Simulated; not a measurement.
In doubt: masses and optical values from hybrid runs of this build are listed as unsure (in some of the runs), which bears on the screening that GW takes from such a start.

Cs2SnBr6 (Fm-3m), computed twice by G0W0.

```
Cs Sn Br
1.0
     0.00000    5.41325    5.41325
     5.41325    0.00000    5.41325
     5.41325    5.41325    0.00000
Cs Sn Br
2 1 6
Cartesian
  8.1199 8.1199 8.1199
  2.7066 2.7066 2.7066
  0.0000 0.0000 0.0000
  5.4132 5.4132 2.6144
  5.4132 5.4132 8.2121
  2.6144 5.4132 5.4132
  5.4132 2.6144 5.4132
  8.2121 5.4133 5.4132
  5.4133 8.2121 5.4132
```

Geometry: measured lattice cell, ions relaxed with LDA; the structure entry is the Materials Project's. The runs that relaxed it are not among those shown. Spin-orbit coupling is left out unless a run names it.

The first (start LDA, 2×2×2 mesh, 440 empty bands, screening to 72 eV, hard PAW files; 1 × NVIDIA GB200 (shared by 2 runs) with 24 threads of Arm Neoverse V2, shared host) gave, on its mesh: starting gap 1.19 eV, G0W0 gap 3.01 eV, RPA ε∞ (mean) 4.12, 3.8 s.

Q: The second changes start from LDA to PBE0 and files from hard PAW to default PAW. What does it give?

It gave: starting gap 3.21 eV, G0W0 gap 4.04 eV, RPA ε∞ (mean) 2.85, 14 s. The G0W0 gap moves by +1.03 eV, +2.01 eV from the start and −0.99 eV from the correction. Σc changes by −0.51 eV at the valence top and +0.24 eV at the conduction bottom, and Σx − Vxc between them by −1.73 eV.

Limits: not at the basis limit; no spin-orbit coupling; coarse k mesh.

[Paths, hosts, dates, memory and timing lines, banners, echoed tables and standing remarks are left out of the program output.]

[Logs are printed without paths, hosts, clocks, repeated set-up lines and the standing remarks that a program may print on its own settings, such as how far it seeks lower states.]

[Runs of the session that timed out or met a known fault of the program may be left out.]

[Cells called generated may have been cut or substituted from an entry of the Crystallography Open Database or the Materials Project.]

[Hosts, paths, dates, database ids (printed as entryN), source tags and the programs' standing remarks are cut or masked in the printed files.]
